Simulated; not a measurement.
# How well the gap of MgO (Periclase) can be computed, part 2 of 2

The study climbs from cheap functionals to G0W0 on MgO (Periclase) and then asks what each convergence step is worth.

Density functionals, hybrids, G0W0, plane waves, PAW. Known limits of the many-body steps: not at the basis limit; coarse k mesh.

So far. Step 11 (G0W0, 6×6×6 mesh, 120 empty bands, screening to 200 eV): Against the run with 6×6×6 mesh, 55 empty bands, screening to 120 eV, the gap moves by +0.20 eV. Step 12 (G0W0@PBE, 4×4×4 mesh, 55 empty bands, screening to 120 …): Against the run with 6×6×6 mesh, 55 empty bands, screening to 120 eV, the gap moves by −0.016 eV.

The database entry behind the starting cell differs from later determinations by our own check (about 0.1 % long), so it need not match the best structure at ambient conditions.

In doubt: masses and optical values from hybrid runs of this build are listed as unsure (step 13), which bears on the screening that GW takes from such a start.

**13. G0W0@HSE06, 6×6×6 mesh, 55 empty bands, screening to 120 eV**

One-shot GW remembers its start. Another functional's orbitals and levels show by how much.

This step: G0W0 on HSE06, plane waves, PAW.

The input, input.yaml:

```yaml
crystal:
  lattice:
    - [0.0, 2.1085, 2.1085]
    - [2.1085, 0.0, 2.1085]
    - [2.1085, 2.1085, 0.0]
  atoms:
    - { symbol: Mg, position: [0.0, 0.0, 0.0] }
    - { symbol: O, position: [0.5, 0.5, 0.5] }
kpoints:
  mp_grid: { grid: [6, 6, 6] }
hamiltonian:
  xc: hse06
scf:
  occupations: { method: fixed }
gw:
  n_empty_bands: 55
  ecut_chi: 120
  qp_bands: [v2, c2]
  qp_kpoints: band_edges
  screening: { model: contour_deformation }
```

On the command line:

```console
> dft run input.yaml --threads 3 --pin off --max-ram 92160MiB --backend cuda --events-out ev --progress --plain --runs-dir out --devices 1 --max-vram 13GiB  # rebuilt from the run's record
```

The job ended after 14 s (1 × NVIDIA H100 80GB HBM3 (shared by 6 runs) with 3 threads of AMD EPYC 7R13 (Zen 3), shared host; peak memory 1.1 GiB; 19 s of CPU time).

Numbers from this step:

| Item | Value |
| --- | --- |
| bands summed | 63 |
| RPA ε∞ on this mesh (eigenvalues) | 2.646, 2.646, 2.646 |
| plane waves in the screening matrix | 59 |
| G0W0 gap on the mesh | 7.866 eV |
| k of the valence top | 0, 0, 0 |
| k of the conduction bottom | 0, 0, 0 |
| starting gap on the mesh | 6.446 eV |
| least direct G0W0 gap on the computed points | 7.866 eV |

Against the run with 6×6×6 mesh, 55 empty bands, screening to 120 eV on PBE, the gap moves by +0.85 eV, while the start moved by +1.74 eV.

**14. G0W0@PBE, 6×6×6 mesh, 55 empty bands, screening to 120 eV, plasmon pole**

A plasmon pole stands in for the full frequency dependence of the screening; this run shows what that costs in accuracy.

This step: G0W0 on PBE, plane waves, PAW.

Changes to input.yaml since step 13:

```diff
@@ -11,3 +11,3 @@
 hamiltonian:
-  xc: hse06
+  xc: pbe
 scf:
@@ -19,2 +19,2 @@
   qp_kpoints: band_edges
-  screening: { model: contour_deformation }
+  screening: { model: godby_needs }
```

Elapsed: 7.5 s, on 1 × NVIDIA H100 80GB HBM3 (shared by 6 runs) with 3 threads; peak memory 0.93 GiB.

Numbers from this step:

```yaml
bands_summed: 63
plasmon_pole_fit_frequency: 34.30 eV
rpa_eps_infinity_on_this_mesh_eigenvalues: 3.068, 3.068, 3.068
plane_waves_in_the_screening_matrix: 59
g0w0_gap_on_the_mesh: 7.019 eV
k_of_the_valence_top: 0, 0, 0
k_of_the_conduction_bottom: 0, 0, 0
starting_gap_on_the_mesh: 4.709 eV
least_direct_g0w0_gap_on_the_computed_points: 7.019 eV
```

Against the run with 6×6×6 mesh, 55 empty bands, screening to 120 eV, the gap moves by +0.003 eV.

**15. G0W0@PBE, 6×6×6 mesh, 55 empty bands, screening to 120 eV, hard PAW files**

Other atomic data (hard PAW) test the pseudisation: the cutoff goes from 420 to 930 eV, with the same valence electrons.

Changes to input.yaml since step 14:

```diff
@@ -12,2 +12,3 @@
   xc: pbe
+  pseudopotentials: { kind: paw, source: dft }
 scf:
@@ -19,2 +20,2 @@
   qp_kpoints: band_edges
-  screening: { model: godby_needs }
+  screening: { model: contour_deformation }
```

Wall time 8.7 s (1 × NVIDIA H100 80GB HBM3 (shared by 6 runs) with 3 threads); peak memory 0.99 GiB; 12 s of CPU time.

This step gave:

| Item | Value |
| --- | --- |
| bands summed | 63 |
| RPA ε∞ on this mesh (eigenvalues) | 3.069, 3.069, 3.069 |
| plane waves in the screening matrix | 59 |
| G0W0 gap on the mesh | 7.023 eV |
| k of the valence top | 0, 0, 0 |
| k of the conduction bottom | 0, 0, 0 |
| starting gap on the mesh | 4.705 eV |
| least direct G0W0 gap on the computed points | 7.023 eV |

Against the run with 6×6×6 mesh, 55 empty bands, screening to 120 eV, the gap moves by +0.006 eV.

**16. G0W0@LDA, 6×6×6 mesh, 55 empty bands, screening to 120 eV**

This step: G0W0 on LDA, plane waves, PAW.

Changes to input.yaml since step 15:

```diff
@@ -11,4 +11,3 @@
 hamiltonian:
-  xc: pbe
-  pseudopotentials: { kind: paw, source: dft }
+  xc: lda
 scf:
```

The job ended after 9.5 s (1 × NVIDIA H100 80GB HBM3 (shared by 6 runs) with 3 threads; peak memory 0.96 GiB).

This step gave:

| Item | Value |
| --- | --- |
| bands summed | 63 |
| RPA ε∞ on this mesh (eigenvalues) | 3.144, 3.144, 3.144 |
| plane waves in the screening matrix | 59 |
| G0W0 gap on the mesh | 7.039 eV |
| k of the valence top | 0, 0, 0 |
| k of the conduction bottom | 0, 0, 0 |
| starting gap on the mesh | 4.622 eV |
| least direct G0W0 gap on the computed points | 7.039 eV |

Against the run with 6×6×6 mesh, 55 empty bands, screening to 120 eV on HSE06, the gap moves by −0.83 eV, while the start moved by −1.82 eV.

**17. The ladder**

Times are wall times on 1 × NVIDIA H100 80GB HBM3 (shared by 6 runs) with 3 threads of AMD EPYC 7R13 (Zen 3), shared host, good to a factor of about two. G0W0 rows are gaps on the mesh, lowered by the amount that the mesh misses the start's edges, a rough step that assumes the same correction there.

| level | gap (eV) | least direct gap (eV) | time |
| --- | --- | --- | --- |
| PBE | 4.71 | 4.71 | 4.2 s |
| LDA | 4.62 | 4.62 | 2.2 s |
| r2SCAN | 5.59 | 5.59 | 2.2 s |
| HSE06 | 6.45 | 6.45 | 8.1 s |
| PBE0 | 7.19 | 7.19 | 7.7 s |
| DDH-PBE0 | 7.82 | 7.82 | 16 s |
| G0W0@PBE (19 empty bands) | 6.80 | - | 9.2 s |
| G0W0@PBE (55 empty bands) | 7.02 | - | 8.6 s |
| G0W0@PBE (120 empty bands) | 7.22 | - | 9.9 s |
| G0W0@PBE (55 empty bands, 4×4×4) | 7.00 | - | 3.3 s |
| G0W0@HSE06 (55 empty bands) | 7.87 | - | 14 s |
| G0W0@PBE (55 empty bands, plasmon pole) | 7.02 | - | 7.5 s |
| G0W0@PBE (55 empty bands, hard PAW) | 7.02 | - | 8.7 s |
| G0W0@LDA (55 empty bands) | 7.04 | - | 9.5 s |

**18. Adding up the best estimate**

| term | eV | running total (eV) |
| --- | --- | --- |
| G0W0 on the mesh, top rung | 7.215 | 7.215 |
| to the limit, by a line in one over the bands through the two top rungs | +0.193 | 7.408 |

Changes that are not added in, each against a run with equal bands and cutoff:

| change | eV |
| --- | --- |
| the coarser 4×4×4 mesh (change of the correction alone) | −0.01 |
| start HSE06 | +0.85 |
| plasmon pole in place of full frequency | +0.003 |
| hard PAW files | +0.01 |
| start LDA | +0.02 |

**19. What came out**

| Property | Result |
| --- | --- |
| PBE gap | 4.71 eV, direct |
| HSE06 | 6.45 eV |
| PBE0 | 7.19 eV |
| DDH-PBE0 | 7.82 eV |
| G0W0, top rung on the mesh | 7.22 eV |
| best estimate, G0W0@PBE | 7.41 eV |
| GW settings of the top rung | 6×6×6 mesh, 120 empty bands, screening to 200 eV |
| known limits | one-shot GW, static lattice |

What this shows: The best estimate for G0W0@PBE is 7.41 eV, direct on the mesh, against 4.71 eV at the start. The pair of rungs below gives a limit −0.23 eV away. Of the changes left open the largest, +0.85 eV, comes from starting at HSE06. Among the functionals PBE0 comes nearest: −0.22 eV from the estimate. That ranking leans on the start chosen for G0W0. The RPA ε∞ on the GW mesh averages 3.1 against 3.2 from perturbation theory, which takes a denser mesh of its own and holds the xc response as well. All runs took 2.1 min, 57 % of it in G0W0.

[Paths, hosts, dates, memory and timing lines, banners, echoed tables and standing remarks are left out of the program output.]

[Logs are printed without paths, hosts, clocks, repeated set-up lines and the standing remarks that a program may print on its own settings, such as how far it seeks lower states.]

[Runs of the session that timed out or met a known fault of the program may be left out.]

[Cells called generated may have been cut or substituted from an entry of the Crystallography Open Database or the Materials Project.]

[Hosts, paths, dates, database ids (printed as entryN), source tags and the programs' standing remarks are cut or masked in the printed files.]
